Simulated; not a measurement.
System: MoS2.

The cell holds 3 atoms: 1 Mo and 2 S. Its edges and angles: a = 3.185 Å, b = 3.185 Å, c = 18.130 Å, α = 90.0°, β = 90.0°, γ = 60.0°. It derives from MoS2. One layer cut from layered MoS2. Vacuum lies along c.

```
Mo S
1.0
     3.18475    0.00000    0.00000
     1.59238    2.75808    0.00000
     0.00000    0.00000   18.13000
Mo S
1 2
Direct
  0.66667 0.66667 0.50000
  0.00000 0.00000 0.41381
  0.00000 0.00000 0.58619
```

Level of theory: DFT, PBE, plane-wave PAW, default files, scalar-relativistic, independent-particle optical response without local fields. Run with response mesh 18×18×1, line width 0.1 eV, scissors 0.5 eV, cutoff 420 eV, fixed occupations, geometry relaxed. Values taken over the cell's volume include its vacuum. Excitons and phonon-assisted transitions are missing, and so are local fields.

Predict the absorbance of the free sheet against photon energy.

Light drives vertical transitions, so the absorption sets in only above the least direct gap, 2.18 eV, apart from the broadening. The most distinct maxima of the absorbance of the free sheet, E ∥ x or y lie at 3.35, 4.85, 6.75 and 11.25 eV, the highest at 3.35 eV. It passes 3 % of its top at 2.15 eV.

Table of absorbance of the free sheet, E ∥ x or y by photon energy; read off at these points:

```csv
photon energy (eV),"absorbance of the free sheet, E ∥ x or y (%)"
1.750,0
2.000,0.0378
2.250,4.98
2.500,5.62
2.750,6.02
3.000,12.4
3.250,28.9
3.350,32.5
3.500,22.4
3.750,12.5
4.000,17.9
4.100,18.7
4.250,16.9
4.500,15.2
4.750,19.2
4.850,20.5
5.000,18.1
5.250,15.9
5.500,16.5
5.650,18.5
5.750,16.0
6.000,12.1
6.250,16.0
6.500,16.1
6.750,17.3
7.000,10.3
7.250,10.4
7.500,10.8
7.750,7.64
8.000,9.22
8.250,9.43
8.500,4.08
8.750,4.63
9.000,4.22
9.250,5.92
9.500,9.24
9.750,8.99
10.000,10.2
10.250,9.43
10.500,11.0
10.750,16.9
11.000,17.4
11.250,19.3
11.500,16.6
11.750,14.4
12.000,12.6
```

Measured cost: 15 s on 4 threads of Intel Xeon Platinum 8559C (Emerald Rapids), shared host (SCF and optical response, PBE, MoS2, 3 atoms, k-mesh 10×10×1, cutoff 420 eV, dense mesh 18×18×1).

[Logs are printed without paths, hosts, clocks, repeated set-up lines and the standing remarks that a program may print on its own settings, such as how far it seeks lower states.]

[Hosts, paths, dates, database ids (printed as entryN), source tags and the programs' standing remarks are cut or masked in the printed files.]
